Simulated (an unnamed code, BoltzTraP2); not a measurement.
**Strain and the band edges of InP**

Aim: how do the band edges of InP move and split under small strains? The cell was relaxed beforehand at this level; its volume lies 3.9 % under that of the starting entry.

Main program and level: unnamed code; DFT LDA, scalar-relativistic, plane waves, PAW.

## Step 1: Set-up

Symmetry: P6_3mc, No. 186, hexagonal system. Conventional cell: a = 4.111 Å, b = 4.111 Å, c = 6.755 Å, α = 90.00°, β = 90.00°, γ = 120.00°. In has 4 P at 2.52 to 2.53 Å nearest. P has 4 In at 2.52 to 2.53 Å nearest. Farther neighbours are not listed.

As a file:

```cif
data_structure
_symmetry_space_group_name_H-M 'P 1'
_symmetry_Int_Tables_number 1
_cell_length_a 4.1110
_cell_length_b 4.1110
_cell_length_c 6.7545
_cell_angle_alpha 90.000
_cell_angle_beta 90.000
_cell_angle_gamma 120.000
_cell_volume 98.86
loop_
_atom_site_label
_atom_site_type_symbol
_atom_site_fract_x
_atom_site_fract_y
_atom_site_fract_z
_atom_site_occupancy
In1 In 0.66667 0.33333 0.50033 1
In2 In 0.33333 0.66667 0.00033 1
P3 P 0.66667 0.33333 0.87467 1
P4 P 0.33333 0.66667 0.37467 1
```

## Step 2: Tighter thresholds

The runs that follow take small differences, which need a base closer to rest than an ordinary relaxation gives.

input.yaml reads:

```yaml
crystal:
  lattice:
    - [4.1110284962, -2.847e-07, 0.0]
    - [-2.0555140015, 3.5602552558, 0.0]
    - [0.0, 0.0, 6.7545190589]
  atoms:
    - { symbol: In, position: [0.6666666667, 0.3333333333, 0.5003283693] }
    - { symbol: In, position: [0.3333333333, 0.6666666667, 0.0003283693] }
    - { symbol: P, position: [0.6666666667, 0.3333333333, 0.8746726307] }
    - { symbol: P, position: [0.3333333333, 0.6666666667, 0.3746726307] }
kpoints:
  mp_grid: { grid: [12, 12, 6] }
hamiltonian:
  xc: lda
scf:
  occupations: { method: fixed }
output:
  forces: true
  stress: true
  eigenvalues: true
relax:
  adjacent_minimum: "off"
  f_tol: 0.001
  max_steps: 60
  cell: { stress_tol: 0.01 }
```

The run is started by

```bash
> dft run input.yaml --threads 2 --pin off --max-ram 5120MiB --backend cpu --events-out ev --progress --plain --runs-dir out
```

Numbers of over 12 decimals in the logs are rounded to 6 here.

The program printed:

```text
Engine: dft, x86_64-unknown-linux-gnu
Pseudopotentials: kind: paw
Pseudopotential: In, paw, valence charge 13, recommended cutoff 420 eV (normal), In.paw
Pseudopotential: P, paw, valence charge 5, recommended cutoff 420 eV (normal), P.paw
Functional definition: SPW92
  exchange = slater_x
  correlation = pw_c
Crystal: 4 atoms, lattice volume = 98.861 Å³
Basis set: ecut = 420 eV, 1919 PW (Γ)
[...]
cell:  # Å, volume = 98.8612 Å³
    - [4.111028, -2.8472457608409523e-7, 0.0]
    - [-2.055514, 3.560255, 0.0]
    - [0.0, 0.0, 6.7545190589]
  atoms:
    - { symbol: In, position: [0.666667, 0.333333, 0.500328] }
    - { symbol: In, position: [0.333333, 0.666667, 0.0003283693] }
    - { symbol: P, position: [0.666667, 0.333333, 0.874673] }
    - { symbol: P, position: [0.333333, 0.666667, 0.374673] }
[key lines of the parts left out:]
SCF converged after 6 iterations
Free energy (F): -12367.084041 eV
Fermi energy:    7.022176 eV
P = ⅓ Tr σ = -0.0048 GPa (-0.048 kbar)
```

Run time: 13 s. Hardware: 2 threads of AMD EPYC 7B13 (Zen 3), shared host; peak memory 0.49 GiB.

Little changed from the start: no atom moved by 0.005 Å and no cell edge by 0.1 %.

This step gave:

```yaml
free_energy: -12367.0840 eV
pressure: -0.004844 GPa
energy_per_atom: -3091.7710 eV
volume_per_atom: 24.72 Å³
vbm_k: 0, 0, 0
cbm_k: 0, 0, 0
gap_on_the_ground_state_mesh: 0.6414 eV
direct_gap_on_the_ground_state_mesh: 0.6414 eV
```

## Step 3: Effective masses

Central differences along 13 directions give the curvature at each extremum. Two step lengths are used, which the caption names.

input.yaml, the sections that differ from step 2:

```yaml
scf:
  occupations: { method: gaussian, width: 0.01 }
  n_extra_bands: 10
output:
  eigenvalues: true
  eigenstates:
    kpoints:
      - [0.0, 0.0, 0.0]
      - [0.005234324, -0.002617162, 0.0]
      - [0.0, 0.004533058, 0.0]
      - [0.0, 0.0, 0.008600121]
      - [0.003701226, 0.001354743, 0.0]
      - [0.003701226, -0.005055969, 0.0]
      - [0.003701226, -0.001850613, 0.006081204]
      - [0.003701226, -0.001850613, -0.006081204]
      [... 151 more points cut here ...]
checkpoint:
  read: start.run
  write: ck
  compress: false
  write_wavefunctions: false
  write_every: 100000
# crystal, kpoints, hamiltonian: as in step 2
# relax: removed
```

The program printed:

```text
[...]
Crystal: 4 atoms, lattice volume = 98.861 Å³
Basis set: ecut = 420 eV, 1919 PW (Γ)
Bands: 28, of which v1, the nominal top of the filled ones, is band 18 counted from 1 (17 counted from 0)
Symmetry: 12 space group operations
[...]
k-points: 76 of 864 (time reversal used)
[...]
--- Band table (eV; the first three rows and the last of 76) ---
  k-point 0: bands = [... 14 lower, 5.9405, 6.8992, 7.0222, 7.0222, 7.6636, 8.1217, 10.8402, 10.8402, ... 6 higher]
  k-point 1: bands = [... 14 lower, 6.0005, 6.0005, 6.9324, 6.9324, 8.1942, 8.4271, 10.9149, 10.9149, ... 6 higher]
  k-point 2: bands = [... 14 lower, 6.1713, 6.1713, 6.7040, 6.7040, 8.4049, 8.8962, 11.1301, 11.1301, ... 6 higher]
  k-point 75: bands = [... 14 lower, 3.5959, 3.5959, 5.4805, 5.4805, 9.4384, 9.4384, 11.5217, 11.5217, ... 6 higher]
[key lines of the parts left out:]
SCF converged after 2 iterations
Free energy (F): -12367.084041 eV
Fermi energy:    7.342927 eV
```

Wall time 17 s (2 threads); peak memory 0.53 GiB.

This step gave:

```
gap                             : 0.6414 eV
least direct gap at the extrema : 0.6414 eV
```

Principal masses from central differences at 0.008 and 0.03 1/Å; none where several bands meet, where no mass tensor could be fitted or where the gap at the point is too small for a parabola. Band extrema:

```tsv
band	point	k1	k2	k3	valleys in the zone	degeneracy	E - E_VBM (eV)	direct gap there (eV)	m1 (m_e)	m2 (m_e)	m3 (m_e)	DOS mass of one valley (m_e)	conductivity mass (m_e)	non-parabolicity (1/eV)
conduction	Γ	0	0	0	1	1	0.6414	0.6414	0.0499	0.0549	0.0549	0.0532	0.0531	1.5
conduction	(0,-0.5,0.37)	0	-0.5	0.371	6	1	1.398	2.971	0.212	0.22	3.32	0.537	0.314	-
valence	Γ	0	0	0	1	2	0	0.6414	-	-	-	-	-	-
```

The refined gap is 0.641 eV, within a few meV of the value on the ground-state mesh.

## Step 4: Strained cell: uniform, +0.5 %

Uniform scaling of the cell gives the volume potentials and the stiffness against it.

The cell differs from the one that the last finished run ended in (a 4.111 → 4.132 Å, b 4.111 → 4.132 Å, c 6.755 → 6.788 Å).

input.yaml reads:

```yaml
crystal:
  lattice:
    - [4.1315836387, -2.861e-07, 0.0]
    - [-2.0657915715, 3.5780565321, 0.0]
    - [0.0, 0.0, 6.7882916542]
  atoms:
    - { symbol: In, position: [0.6666666667, 0.3333333333, 0.5003283693] }
    - { symbol: In, position: [0.3333333333, 0.6666666667, 0.0003283693] }
    - { symbol: P, position: [0.6666666667, 0.3333333333, 0.8746726307] }
    - { symbol: P, position: [0.3333333333, 0.6666666667, 0.3746726307] }
kpoints:
  mp_grid: { grid: [6, 6, 4] }
hamiltonian:
  xc: lda
scf:
  occupations: { method: gaussian, width: 0.01 }
  n_extra_bands: 8
output:
  forces: true
  stress: true
  eigenvalues: true
  eigenstates: { kpoints: [[0.0, 0.0, 0.0], [0.0, 0.0, 0.0]] }
  write_potential: true
  volumetric_format: npy
relax:
  adjacent_minimum: "off"
  f_tol: 0.002
  max_steps: 30
```

The program printed:

```text
[...]
--- Relaxed structure (2 steps of the walk, 2 accepted, 0 SCFs on fresh bases) ---
  F+E_penalty+E_count = -12367.06407956 eV   max|allowed force component| = 8.311e-4 eV/Å
  atoms:
    - { symbol: In, position: [0.666667, 0.333333, 0.500328] }
    - { symbol: In, position: [0.333333, 0.666667, 0.0003283693] }
    - { symbol: P, position: [0.666667, 0.333333, 0.874673] }
    - { symbol: P, position: [0.333333, 0.666667, 0.3746726307] }
[key lines of the parts left out:]
SCF converged after 3 iterations
Free energy (F): -12367.064080 eV
Fermi energy:    7.111573 eV
P = ⅓ Tr σ = -1.0384 GPa (-10.384 kbar)
```

It took 4 s on 2 threads; peak memory 0.4 GiB; 7.7 s of CPU time.

No atom moved by 0.005 Å in the relaxation.

From the run's Fermi level; bands 1 to 18 are filled. Levels at the listed points:

```tsv
k1	k2	k3	band 16 (eV)	band 17 (eV)	band 18 (eV)	band 19 (eV)	band 20 (eV)	band 21 (eV)
0	0	0	-0.3995	-0.2777	-0.2777	0.2776	0.7864	3.538
0	0	0	-0.3995	-0.2777	-0.2777	0.2776	0.7864	3.538
```

The pressure is -1.04 GPa.

## Step 5: Strained cell: uniform, -0.5 %

The same strain reversed: the difference of the two runs gives the linear term.

The cell differs from the one that the last finished run ended in (a 4.132 → 4.090 Å, b 4.132 → 4.090 Å, c 6.788 → 6.721 Å).

input.yaml, as its differences from that of step 4:

```diff
@@ -2,5 +2,5 @@
   lattice:
-    - [4.1315836387, -2.861e-07, 0.0]
-    - [-2.0657915715, 3.5780565321, 0.0]
-    - [0.0, 0.0, 6.7882916542]
+    - [4.0904733538, -2.833e-07, 0.0]
+    - [-2.0452364315, 3.5424539795, 0.0]
+    - [0.0, 0.0, 6.7207464636]
   atoms:
```

The program printed:

```text
[...]
Crystal: 4 atoms, lattice volume = 97.386 Å³
Basis set: ecut = 420 eV, 1919 PW (Γ)
Bands: 26, of which v1, the nominal top of the filled ones, is band 18 counted from 1 (17 counted from 0)
Symmetry: 12 space group operations
[...]
k-points: 21 of 144 (time reversal used)
[...]
--- Relaxed structure (2 steps of the walk, 2 accepted, 0 SCFs on fresh bases) ---
  F+E_penalty+E_count = -12367.06405877 eV   max|allowed force component| = 3.607e-4 eV/Å
  atoms:
    - { symbol: In, position: [0.666667, 0.333333, 0.500392] }
    - { symbol: In, position: [0.333333, 0.666667, 0.000392471] }
    - { symbol: P, position: [0.666667, 0.333333, 0.874609] }
    - { symbol: P, position: [0.333333, 0.666667, 0.374609] }
[key lines of the parts left out:]
SCF converged after 4 iterations
Free energy (F): -12367.064059 eV
Fermi energy:    7.586333 eV
P = ⅓ Tr σ = 1.0971 GPa (10.971 kbar)
```

Run time: 4.1 s. Hardware: 2 threads; peak memory 0.41 GiB.

No atom moved by 0.005 Å in the relaxation.

From the run's Fermi level; bands 1 to 18 are filled. Levels at the listed points:

```tsv
k1	k2	k3	band 16 (eV)	band 17 (eV)	band 18 (eV)	band 19 (eV)	band 20 (eV)	band 21 (eV)
0	0	0	-0.4904	-0.3612	-0.3612	0.3611	0.7661	3.449
0	0	0	-0.4904	-0.3612	-0.3612	0.3611	0.7661	3.449
```

The pressure is 1.10 GPa.

## Step 6: Strained cell: along x, +0.5 %

A stretch along x gives the potentials and stresses for that axis.

The cell differs from the one that the last finished run ended in (a 4.090 → 4.132 Å, b 4.090 → 4.116 Å, c 6.721 → 6.755 Å).

input.yaml, as its differences from that of step 5:

```diff
@@ -2,5 +2,5 @@
   lattice:
-    - [4.0904733538, -2.833e-07, 0.0]
-    - [-2.0452364315, 3.5424539795, 0.0]
-    - [0.0, 0.0, 6.7207464636]
+    - [4.1315836387, -2.847e-07, 0.0]
+    - [-2.0657915715, 3.5602552558, 0.0]
+    - [0.0, 0.0, 6.7545190589]
   atoms:
```

The program printed:

```text
[...]
--- Relaxed structure (3 steps of the walk, 3 accepted, 0 SCFs on fresh bases) ---
  F+E_penalty+E_count = -12367.06817322 eV   max|allowed force component| = 1.302e-3 eV/Å
  atoms:
    - { symbol: In, position: [0.666605, 0.333211, 0.500136] }
    - { symbol: In, position: [0.333395, 0.666789, 0.000135874] }
    - { symbol: P, position: [0.667378, 0.334757, 0.874865] }
    - { symbol: P, position: [0.332622, 0.665243, 0.374865] }
[key lines of the parts left out:]
SCF converged after 2 iterations
Free energy (F): -12367.068173 eV
Fermi energy:    7.273957 eV
P = ⅓ Tr σ = -0.3583 GPa (-3.583 kbar)
```

Elapsed: 9.7 s, on 2 threads; peak memory 0.44 GiB; 19 s of CPU time.

Relaxation path:

```tsv
step	energy less that of the first step (eV)	largest force component (eV/Å)
1	0.0000	0.0394
2	-0.0002	0.0013
3	-0.0002	0.0013
```

The run keeps the 4 symmetry operations that it works with, so distortions that break them were not tested.

The relaxed structure:

```xyz
4
Lattice="4.1316 0.0000 0.0000 -2.0658 3.5603 0.0000 0.0000 0.0000 6.7545" Properties=species:S:1:pos:R:3 pbc="T T T"
In    2.0658    1.1863    3.3782
In    0.0000    2.3739    0.0009
P     2.0658    1.1918    5.9093
P     0.0000    2.3684    2.5320
```

From the run's Fermi level; bands 1 to 18 are filled. Levels at the listed points:

```tsv
k1	k2	k3	band 16 (eV)	band 17 (eV)	band 18 (eV)	band 19 (eV)	band 20 (eV)	band 21 (eV)
0	0	0	-0.4252	-0.3301	-0.3028	0.3028	0.7484	3.474
0	0	0	-0.4252	-0.3301	-0.3028	0.3028	0.7484	3.474
```

From the first step to the last the energy fell by 0.000 eV, and the largest move was 0.005 Å (P3 and 1 other atom alike).

## Step 7: Strained cell: along x, -0.5 %

The opposite sign, so that central differences cancel the even orders.

The cell differs from the one that the last finished run ended in (a 4.132 → 4.090 Å, b 4.116 → 4.106 Å, γ 120.1 → 119.9°).

input.yaml, as its differences from that of step 6:

```diff
@@ -2,4 +2,4 @@
   lattice:
-    - [4.1315836387, -2.847e-07, 0.0]
-    - [-2.0657915715, 3.5602552558, 0.0]
+    - [4.0904733538, -2.847e-07, 0.0]
+    - [-2.0452364315, 3.5602552558, 0.0]
     - [0.0, 0.0, 6.7545190589]
```

The program printed:

```text
[...]
Crystal: 4 atoms, lattice volume = 98.367 Å³
Basis set: ecut = 420 eV, 1919 PW (Γ)
Bands: 26, of which v1, the nominal top of the filled ones, is band 18 counted from 1 (17 counted from 0)
Symmetry: 4 space group operations
[...]
k-points: 39 of 144 (time reversal used)
[...]
--- Relaxed structure (3 steps of the walk, 3 accepted, 0 SCFs on fresh bases) ---
  F+E_penalty+E_count = -12367.06801192 eV   max|allowed force component| = 1.101e-3 eV/Å
  atoms:
    - { symbol: In, position: [0.666725, 0.333449, 0.500581] }
    - { symbol: In, position: [0.333275, 0.666551, 0.000580706] }
    - { symbol: P, position: [0.665955, 0.331910, 0.874420] }
    - { symbol: P, position: [0.334045, 0.668090, 0.374420] }
[key lines of the parts left out:]
SCF converged after 2 iterations
Free energy (F): -12367.068012 eV
Fermi energy:    7.433547 eV
P = ⅓ Tr σ = 0.3462 GPa (3.462 kbar)
```

Run time: 9.8 s. Hardware: 2 threads; peak memory 0.44 GiB; 19 s of CPU time.

Relaxation path:

```tsv
step	energy less that of the first step (eV)	largest force component (eV/Å)
1	0.0000	0.0413
2	-0.0003	0.0011
3	-0.0003	0.0011
```

Forces are held to the 4 operations that the run works with; a distortion that breaks them can't arise in this run.

The relaxed structure:

```xyz
4
Lattice="4.0905 0.0000 0.0000 -2.0452 3.5603 0.0000 0.0000 0.0000 6.7545" Properties=species:S:1:pos:R:3 pbc="T T T"
In    2.0452    1.1872    3.3812
In    0.0000    2.3731    0.0039
P     2.0452    1.1817    5.9063
P     0.0000    2.3786    2.5290
```

From the run's Fermi level; bands 1 to 18 are filled. Levels at the listed points:

```tsv
k1	k2	k3	band 16 (eV)	band 17 (eV)	band 18 (eV)	band 19 (eV)	band 20 (eV)	band 21 (eV)
0	0	0	-0.478	-0.3499	-0.3215	0.3215	0.7902	3.464
0	0	0	-0.478	-0.3499	-0.3215	0.3215	0.7902	3.464
```

(Continued in part 2 of 2.)

[Launcher and loader lines and one remark on files are left out of these logs.]

[Logs are printed without paths, hosts, clocks, repeated set-up lines and the standing remarks that a program may print on its own settings, such as how far it seeks lower states.]

[Hosts, paths, dates, database ids (printed as entryN), source tags and the programs' standing remarks are cut or masked in the printed files.]
